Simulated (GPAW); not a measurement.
Entries from a set of simulations; values are calculated unless marked as measured.

```
! title: Al on a Ti site in TiS: the Al K absorption edge
! method: X-ray absorption from dipole matrix elements to empty bands, plane-wave PAW PBE (and 2 further levels or steps)
! program: GPAW 26.7.0
! settings of one run: absorber element Al, edge K, core hole XCH, cutoff 400 eV, 2×3×3 k-mesh, smearing width 0.1 eV, collinear spin, charge keyword -1 e, hole distance 6.434 Å, k mesh spectrum 3×3×3, empty bands 148, core width tabulated 0.42 eV, starting moments on Al, summing to 0.5 μB
! cost: 7 runs, 29 min in all on 4 MPI ranks of Arm Neoverse V2, shared host (the runs of this entry)
! notes: The holes are only 6.4 Å apart, so the shape is probably not converged with cell size; no larger cell was run here. The mesh is coarse (0.37 Å⁻¹ between points), so small maxima may be mesh ripples.
! absorber and edge: Al K, atom 1 of the ground-state input (counted from 1)
! surroundings: 1 S at 2.48 Å, 4 S at 2.49 Å and 1 S at 2.51 Å (trigonal prismatic; the defect atom itself)
! highest intensity below 16 eV: 4.1 eV above the zero, height 3.80
! photon energy of the zero (spin-polarised hole, raw): 1558.1 eV (uncertain by a few eV)
CELL_PARAMETERS angstrom
0.00000 0.00000 -6.43412
-3.26717 -5.65891 0.00000
-6.53434 0.00000 0.00000
ATOMIC_POSITIONS crystal
Al 0.00149 0.83593 0.83326
Ti 0.99929 0.83242 0.33476
Ti 0.49945 0.83349 0.83370
Ti 0.99909 0.33390 0.83228
Ti 0.49964 0.83620 0.33249
Ti 0.99951 0.33417 0.33419
Ti 0.49952 0.33211 0.83661
Ti 0.49991 0.33269 0.33134
S 0.74545 0.99979 0.00073
S 0.74611 0.00001 0.50100
S 0.25288 0.00048 0.00056
S 0.74628 0.50095 0.99969
S 0.25369 0.00078 0.49956
S 0.75036 0.50016 0.50029
S 0.25270 0.50035 0.99988
S 0.24867 0.50027 0.50025
```

[Logs are printed without paths, hosts, clocks, repeated set-up lines and the standing remarks that a program may print on its own settings, such as how far it seeks lower states.]

[Hosts, paths, dates, database ids (printed as entryN), source tags and the programs' standing remarks are cut or masked in the printed files.]

[Lists of maxima count a maximum above −3 eV only where it reaches 4 % of the highest in the window and stands out from its surroundings by 2 % of it (1.5 % where it reaches 55 %); shoulders and weaker maxima are passed over, and of the rest the first, up to two pre-edge ones and the few strongest are named.]
